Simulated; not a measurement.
## Simulated XPS, UPS and emission spectra of TlClO3

Aim: the valence spectrum of TlClO3 from He I to hard X-rays, and which orbitals make each feature.

Main program and level: unnamed code; DFT, PBEsol, plane-wave PAW, default files, scalar-relativistic, in the first sound run; inputs show where later runs differ.

## Step 1: The structure

It takes space group R3m (No. 160, trigonal). The conventional cell has a = 6.116 Å, b = 6.116 Å, c = 8.726 Å, α = 90.00°, β = 90.00°, γ = 120.00°. Nearest to Tl lie 3 O at 3.01 Å. Nearest to Cl lie 3 O at 1.51 Å. Nearest to O lie 1 Cl at 1.51 Å. Farther neighbours and most contacts between anions are not listed.

## Step 2: The base run

First the ground state, then the DOS by atom and shell, which the cross sections turn into spectra. The DOS is taken on a denser mesh than the density.

The input, input.yaml:

```yaml
crystal:
  lattice:
    - [3.0581877643, 1.765645529, 2.908599315]
    - [-3.0581877643, 1.765645529, 2.908599315]
    - [0.0, -3.5312910579, 2.908599315]
  atoms:
    - { symbol: Tl, position: [0.999344, 0.999344, 0.999344] }
    - { symbol: Cl, position: [0.511158, 0.511158, 0.511158] }
    - { symbol: O, position: [0.444228, 0.841042, 0.444228] }
    - { symbol: O, position: [0.444228, 0.444228, 0.841042] }
    - { symbol: O, position: [0.841042, 0.444228, 0.444228] }
kpoints:
  mp_grid: { grid: [6, 6, 6] }
  band_path:
    path:
      - [[0.0, 0.0, 0.0], [0.5, 0.5, 0.5], [0.587666, 0.412334, 0.5]]
      - [[0.5, -0.412334, 0.412334], [0.5, 0.0, 0.0], [0.0, 0.0, 0.0], [0.456167, -0.456167, 0.0]]
      - [[0.543833, 0.0, 0.456167], [0.5, 0.0, 0.5], [0.0, 0.0, 0.0]]
    npoints: 12
scf:
  occupations: { method: fermi_dirac, width: 0.02 }
  n_extra_bands: 14
hamiltonian:
  xc: pbesol
  pseudopotentials: { kind: paw }
output:
  forces: true
  stress: true
  dos:
    projected: true
    de: 0.05
    e_range: [-28, 12]
    nscf_kmesh: { grid: [10, 10, 10] }
  fatbands: true
```

Launch:

```
> dft run input.yaml --threads 2 --pin off --max-ram 4096MiB --backend cpu --events-out ev --progress --plain --runs-dir out
```

Numbers of over 12 decimals in the logs are rounded to 6 here.

The log of the run:

```text
scf.n_extra_bands = 14 over 19 filled bands (N_el = 38.0): the run solves 33 bands
Engine: dft, aarch64-unknown-linux-gnu
Pseudopotentials: kind: paw
Pseudopotential: Tl, paw, valence charge 13, recommended cutoff 420 eV (normal), Tl.paw
Pseudopotential: Cl, paw, valence charge 7, recommended cutoff 420 eV (normal), Cl.paw
Pseudopotential: O, paw, valence charge 6, recommended cutoff 420 eV (normal), O.paw
Functional definition: PBEsol
  exchange = pbesol_x
  correlation = pbesol_c
Crystal: 5 atoms, lattice volume = 94.233 Å³
Basis set: ecut = 420 eV, 1857 PW (Γ), exchange–correlation on 64×64×64 points (8 copies of the dense FFT grid, shifted against one another)
Bands: 33, of which v1, the nominal top of the filled ones, is band 19 counted from 1 (18 counted from 0)
Symmetry: 6 space group operations
Space group: R3m (ITA 160), of the structure as read, at distance tolerance 4.6e-5 Å
k-points: 32 of 216 (time reversal used)
Non-local potential: Tl, projectors of the file, l = 0: 2, l = 1: 2, l = 2: 2, l = 3: 1
Non-local potential: Cl, projectors of the file, l = 0: 2, l = 1: 2, l = 2: 2
Non-local potential: O, projectors of the file, l = 0: 2, l = 1: 2, l = 2: 1
PAW form: soft (Blöchl's): semilocal exchange-correlation on the pseudo side does not see the compensation charge
PAW frozen core: Tl, regenerated for the run's functional, and the local potential with it (the file was generated under x = pbe(κ = 0.804, μ = 0.219515), c = pbe(β = 0.066725))
PAW frozen core: Cl, regenerated for the run's functional, and the local potential with it (the file was generated under x = pbe(κ = 0.804, μ = 0.219515), c = pbe(β = 0.066725))
PAW frozen core: O, regenerated for the run's functional, and the local potential with it (the file was generated under x = pbe(κ = 0.804, μ = 0.219515), c = pbe(β = 0.066725))
PAW one-centre angular grid: Tl, 590 points (default); XC on 64 Gauss nodes
PAW one-centre angular grid: Cl, 110 points (default); XC on 64 Gauss nodes
PAW one-centre angular grid: O, 110 points (default); XC on 64 Gauss nodes
Initial density: superposition of atomic densities (neutral atoms: chi_scale 0, normalization atom), corrected by the library's trained network
Initial wavefunctions: pseudopotential atomic-orbital guess
Functional: x = pbesol(κ = 0.804, μ = 0.123457), c = pbesol(β = 0.046)
SCF iter   1: F=—  HF=-14033.016782 eV  |F-HF|=—  |Δ(HF+E_count)|=         —  Δρ=8.06e-3  dr2=4.87e-2  ethr=1.77e-3  ⟨swp⟩=6.3  Hψ=5522  notcnv=0  defer=54
preconditioner: auto → Resta (q_TF=auto, 2.345 Å⁻¹)  ε∞=2.7  [insulator: Δε(μ)=4.073 eV  Ē_g=17.941 eV  σ=0.020 eV  W_gap=1.00  n_scr=20 (ndim 8)  ℏωp=23.6 eV  f_vac=0.094  D(μ)=0.00/eV (n_scr^D=0)  ε∞_Penn≈2.7]
SCF iter   2: F=—  HF=-14033.006546 eV  |F-HF|=—  |Δ(HF+E_count)|=   1.02e-2  Δρ=2.00e-3  dr2=3.14e-3  ethr=1.28e-4  ⟨swp⟩=2.1  Hψ=1805  notcnv=0  defer=253
SCF iter   3: F=—  HF=-14033.006647 eV  |F-HF|=—  |Δ(HF+E_count)|=   1.01e-4  Δρ=9.45e-4  dr2=6.50e-4  ethr=8.27e-6  ⟨swp⟩=2.3  Hψ=1447  notcnv=0  defer=253
SCF iter   4: F=—  HF=-14033.006926 eV  |F-HF|=—  |Δ(HF+E_count)|=   2.79e-4  Δρ=3.03e-4  dr2=6.46e-5  ethr=1.71e-6  ⟨swp⟩=2.0  Hψ=1315  notcnv=0  defer=253
SCF iter   5: F=—  HF=-14033.006982 eV  |F-HF|=—  |Δ(HF+E_count)|=   5.61e-5  Δρ=7.30e-5  dr2=5.31e-6  ethr=1.70e-7  ⟨swp⟩=2.0  Hψ=1164  notcnv=0  defer=253
SCF iter   6: F=—  HF=-14033.006990 eV  |F-HF|=—  |Δ(HF+E_count)|=   8.15e-6  Δρ=1.84e-5  dr2=2.58e-7  ethr=1.40e-8  ⟨swp⟩=2.0  Hψ=1314  notcnv=0  defer=253
SCF iter   7: F=-14033.006991 eV  HF=-14033.006991 eV  |F-HF|=3.18e-8  |Δ(HF+E_count)|=   7.17e-7  Δρ=4.28e-6  dr2=1.57e-8  ethr=2.63e-10  ⟨swp⟩=10.7  Hψ=5926  notcnv=0
SCF 1 converged in 7 iterations: F = -14033.006991 eV  dr2 = 1.57e-8
  greatest PAW one-centre occupation: 0.968 electrons in one spin orbital (limit 2), on the Tl atom at site 0 (counted from 0), in its partial waves of l = 2
NSCF: frozen V_eff on 87 k-points
NSCF: frozen V_eff on 116 k-points
SCF converged after 7 iterations
Free energy (F): -14033.006991 eV
Harris-Foulkes:  -14033.006991 eV  (|F-HF|=3.18e-8)
Internal energy: -14033.006991 eV  (E = F + TS)
E sigma→0 (E₀):  -14033.006991 eV
Fermi energy:    5.035120 eV
--- Per-component energies (eV) ---
  E_band       = -184.450740
  E_kinetic    = 1017.953895
  E_local      = -2726.087986  (includes V_loc(G=0)·N_el)
  E_nonlocal   = 495.019905
  E_hartree    = 971.672612
  E_xc         = -551.434802
  E_vxc        = -540.999003  (∫ρ·V_xc dr)
  E_paw        = -11112.982148  (= ΣΔE_a)
  E_vpaw       = -373.691373  (= ΣTr[D̂ρ^β])
  E_aug_tail   = 0.007174  (compensation charges beyond the density's cutoff)
  E_ewald      = -2127.378202
  E_core_change = 0.222561  (= ΣΔE_core)
  E_smearing   = -0.000000  (= −TS)
  E_closure    = 0.000000  (closes the sum)
  Σ components = -14033.006991   (vs F -14033.006991, Δ=0.00e0)
--- Forces (eV/Å), atoms counted from 1 ---
  atom   1  Tl    -0.00000000     0.00000000     0.06007685
  atom   2  Cl     0.00000000     0.00000000     0.17539645
  atom   3  O      0.16143117    -0.09320233    -0.07848054
  atom   4  O      0.00000000     0.18640466    -0.07848054
  atom   5  O     -0.16143117    -0.09320233    -0.07848054
  max |Σ_I F_I| component: 3.17e-5 eV/Å
--- Stress (GPa, compression-positive) ---
       -2.401216      -0.000000      -0.000000
       -0.000000      -2.401216       0.000000
       -0.000000       0.000000      -1.333030
  P = ⅓ Tr σ = -2.0452 GPa (-20.452 kbar)
--- Band table (eV; the first three rows and the last of 32) ---
  k-point 0: bands = [... 15 lower, 1.3757, 1.3757, 2.4365, 2.4610, 8.5196, 9.1682, 9.1682, 10.2252, ... 10 higher]
  k-point 1: bands = [... 15 lower, 1.4101, 1.6472, 2.4508, 2.4777, 8.3569, 8.9668, 9.2210, 9.7803, ... 10 higher]
  k-point 2: bands = [... 15 lower, 1.4710, 2.1373, 2.4288, 2.6050, 7.5432, 9.0048, 9.3338, 9.4228, ... 10 higher]
  k-point 31: bands = [... 15 lower, 1.7876, 1.7876, 2.6665, 2.9305, 7.2171, 7.5395, 7.5395, 9.4509, ... 10 higher]
```

Elapsed: 53 s, on 2 threads of Arm Neoverse N1, shared host; peak memory 0.44 GiB; 1.7 min of CPU time.

This step gave:

| Quantity | Value |
| --- | --- |
| free energy | -14033.0070 eV |
| Fermi energy | 5.035 eV |
| symmetry operations | 6 |
| pressure | -2.045 GPa |
| gap on the k-mesh | 4.194 eV |
| zero of energy | valence-band maximum |
| share of occupied states in no projected shell | 0.012 of the occupied states in the window |
| gap on the path | 4.186 eV |
| least direct gap on the path | 4.287 eV |
| valence top on path | 0.0086 eV |

Electronic bands along the path, in eV, zero at the valence-band maximum; v1 is the highest filled band, c1 the lowest empty one:

```
     point     v4     v3     v2     v1    c1    c2    c3
         Γ  -1.55  -1.55  -0.49  -0.47  5.59  6.24  6.24
   halfway  -1.35  -1.35  -0.37  -0.14  4.71  5.29  5.29
         T  -1.14  -1.14  -0.26   0.00  4.29  4.61  4.61
   halfway  -1.15  -1.15  -0.27   0.00  4.33  4.64  4.64
        H2  -1.18  -1.16  -0.30  -0.02  4.45  4.73  4.74
jump to H0  -1.18  -1.16  -0.30  -0.02  4.45  4.73  4.74
   halfway  -1.53  -0.69  -0.49  -0.24  4.97  5.42  5.92
         L  -1.43  -0.59  -0.51  -0.22  4.19  5.86  6.46
   halfway  -1.49  -1.03  -0.49  -0.40  5.04  6.09  6.34
         Γ  -1.55  -1.55  -0.49  -0.47  5.59  6.24  6.24
   halfway  -1.55  -0.70  -0.51  -0.37  5.32  5.50  6.42
        S0  -1.40  -0.94  -0.46  -0.19  4.96  5.28  5.73
jump to S2  -1.40  -0.94  -0.46  -0.19  4.96  5.28  5.73
   halfway  -1.36  -0.98  -0.46  -0.19  4.94  5.29  5.72
         F  -1.35  -1.00  -0.45  -0.18  4.93  5.29  5.71
   halfway  -1.44  -1.16  -0.46  -0.27  5.04  5.67  6.11
         Γ  -1.55  -1.55  -0.49  -0.47  5.59  6.24  6.24
```

Of the projections kept (Tl s, Tl p, Tl d, Cl s, Cl p, O s, O p, not projected), the largest for each band there; the rest of the weight can lie on other orbitals:

```
point        v4        v3        v2        v1         c1         c2         c3
    Γ  O p 0.93  O p 0.93  O p 0.76  O p 0.99  Tl p 0.66  Tl p 0.51  Tl p 0.51
    T  O p 0.93  O p 0.93  O p 1.00  O p 0.62  Tl p 0.67  Tl p 0.34  Tl p 0.34
   H2  O p 0.88  O p 0.91  O p 0.99  O p 0.65  Tl p 0.67  Tl p 0.35  Tl p 0.37
   H0  O p 0.88  O p 0.91  O p 0.99  O p 0.65  Tl p 0.67  Tl p 0.35  Tl p 0.37
    L  O p 0.95  O p 0.72  O p 0.99  O p 0.68  Tl p 0.77  Cl p 0.41  Tl p 0.38
    Γ  O p 0.93  O p 0.93  O p 0.76  O p 0.99  Tl p 0.66  Tl p 0.51  Tl p 0.51
```

The DOS has structure finer than the step of the table below, so its rows give means over 1 eV, whole bins alone (the curve runs from -25.4 to 14.1 eV). Peaks (eV: height): total -23.9: 20, -18.8: 40, -8.9: 99.2, -0.5: 12.4; O 2p -6.3: 5.25, -2.6: 5.59, -1.5: 6.93, -0.5: 12.1; Tl 5d -8.9: 98.2; Cl 3p -18.8: 9.69, -6.9: 2.56, -6.3: 2.96, 6.4: 1.60; O 2s -23.9: 6.96, -18.8: 27.5, -10.7: 3.34.

The DOS by E, zero at the valence-band maximum; means over each step; 7 of 8 lines; values in states/eV/cell:

```
E (eV)  total    O 2p    Tl 5d    Cl 3p     O 2s    Tl 6s    Cl 3s
   -24   2.00   0.254   1.5e-4   0.0623    0.696  0.00116    0.925
   -23      0       0        0        0        0        0        0
   -22      0       0        0        0        0        0        0
   -21      0       0        0        0        0        0        0
   -20      0       0        0        0        0        0        0
   -19   4.00   0.191  0.00104    0.969     2.75  0.00203   5.2e-5
   -18      0       0        0        0        0        0        0
   -17      0       0        0        0        0        0        0
   -16      0       0        0        0        0        0        0
   -15      0       0        0        0        0        0        0
   -14      0       0        0        0        0        0        0
   -13      0       0        0        0        0        0        0
   -12      0       0        0        0        0        0        0
   -11   2.00   0.295   0.0163    0.182    0.946  0.00790    0.512
   -10      0       0        0        0        0        0        0
    -9  10.00  0.0535     9.91   0.0208   0.0102   6.0e-4  0.00474
    -8      0       0        0        0        0        0        0
    -7   2.83    1.24   0.0366     1.01    0.398   0.0267   0.0128
    -6   3.17    1.56   0.0174    0.878    0.616   0.0212   0.0112
    -5      0       0        0        0        0        0        0
    -4   1.53   0.679  0.00159   0.0229   0.0186    0.757  0.00135
    -3   2.37    1.93  0.00423   0.0143   0.0112    0.218  0.00113
    -2   2.59    2.00  0.00479   0.0380   0.0158    0.357  0.00396
    -1   4.22    3.47  0.00687   0.0673  0.00862    0.478  0.00864
     0   3.28    2.70  0.00216    0.201  0.00401   0.0859    0.135
     1      0       0        0        0        0        0        0
     2      0       0        0        0        0        0        0
     3      0       0        0        0        0        0        0
     4  0.286  0.0190        0   0.0188   0.0245  0.00163  0.00407
     5   3.06   0.465   8.1e-4    0.401    0.185   0.0216   0.0261
     6   4.57    1.03   7.0e-4     1.04    0.111   0.0106   0.0351
     7   3.70    1.18   4.4e-4    0.712   0.0839  0.00682    0.229
     8  0.387   0.147        0   0.0611  0.00667   5.5e-4   0.0416
     9      0       0        0        0        0        0        0
    10  0.474  0.0135        0  0.00475  0.00106   8.2e-5  0.00173
    11   2.38  0.0555        0   0.0179  0.00374   5.1e-4  0.00927
    12   2.34  0.0529        0   0.0123  0.00283   1.6e-4  0.00300
    13   3.69  0.0902        0   0.0204  0.00585   3.4e-4  0.00565
```

This run's widths, added to any smearing of the DOS itself: Gaussian 0.1 eV, Lorentzian 0.1 eV. Intensity against binding energy, zero at the valence-band maximum; values in % of the maximum within 13 eV:

```
binding energy (eV)   60 eV  150 eV  1486.7 eV  8047.8 eV
                  0    1.55    8.82      0.276      0.246
                  2    4.08    21.0      0.498      0.847
                  4   0.861    4.74      0.343      0.864
                  6   0.567    4.20      0.238      0.130
                  8   0.530   0.825      0.505      0.498
                 10   0.361   0.738      0.363      0.350
                 12  0.0571   0.227     0.0576     0.0518
                 14  0.0205  0.0737     0.0195     0.0177
                 16  0.0140  0.0885     0.0140     0.0109
                 18  0.0517   0.734     0.0627     0.0302
                 20  0.0266   0.362     0.0320     0.0163
                 22  0.0101   0.107     0.0128    0.00908
                 24    1.76    23.1       2.86       2.19
```

Maxima picked by a test of local sharpness, so broad peaks and shoulders can be missing; peaks within 0.45 eV of a curve's cut are left out. Valence peaks, by row:

```
photon energy (eV)  binding energy (eV)  height (% of the maximum within 13 eV)  main shell  its share (%)
                60                18.83                                   7.548        O 2s          77.19
                60                8.884                                     100       Tl 5d           99.7
                60                6.284                                   6.473        O 2p          75.07
                60                2.684                                    5.04        O 2p          98.84
                60                2.034                                   4.399        O 2p          97.98
                60                1.434                                   5.904        O 2p          98.54
                60               0.4845                                   9.161        O 2p          99.09
               150                23.88                                    47.9        O 2s          50.15
               150                18.83                                   119.3        O 2s          79.95
               150                10.78                                   33.59        O 2s          62.07
               150                8.884                                     100       Tl 5d          97.82
               150                6.884                                   27.19        O 2p          43.41
               150                6.284                                    51.5        O 2p          46.88
               150                3.834                                   10.41        O 2p          84.93
               150                2.684                                   25.07        O 2p          98.74
               150                2.034                                   22.59        O 2p          94.77
               150                1.434                                   29.64        O 2p          97.52
               150               0.4845                                   46.22        O 2p          97.59
              1487                23.88                                   5.916       Cl 3s          62.21
              1487                18.83                                   9.494        O 2s          87.32
              1487                8.884                                     100       Tl 5d           99.9
              8048                23.88                                   4.533       Cl 3s          76.89
              8048                18.83                                     4.1        O 2s          92.47
              8048                8.884                                     100       Tl 5d          99.95
```

(Continued in part 2 of 3.)

[Logs are printed without paths, hosts, clocks, repeated set-up lines and the standing remarks that a program may print on its own settings, such as how far it seeks lower states.]

[Hosts, paths, dates, database ids (printed as entryN), source tags and the programs' standing remarks are cut or masked in the printed files.]

[Maps of the electrostatic potential energy from the program leave out the sawtooth potential of an applied field or a dipole correction, so their vacuum need not be flat; work functions include it.]

[Peak lists hold at most the 14 tallest peaks of each spectrum; further lines can be left out.]
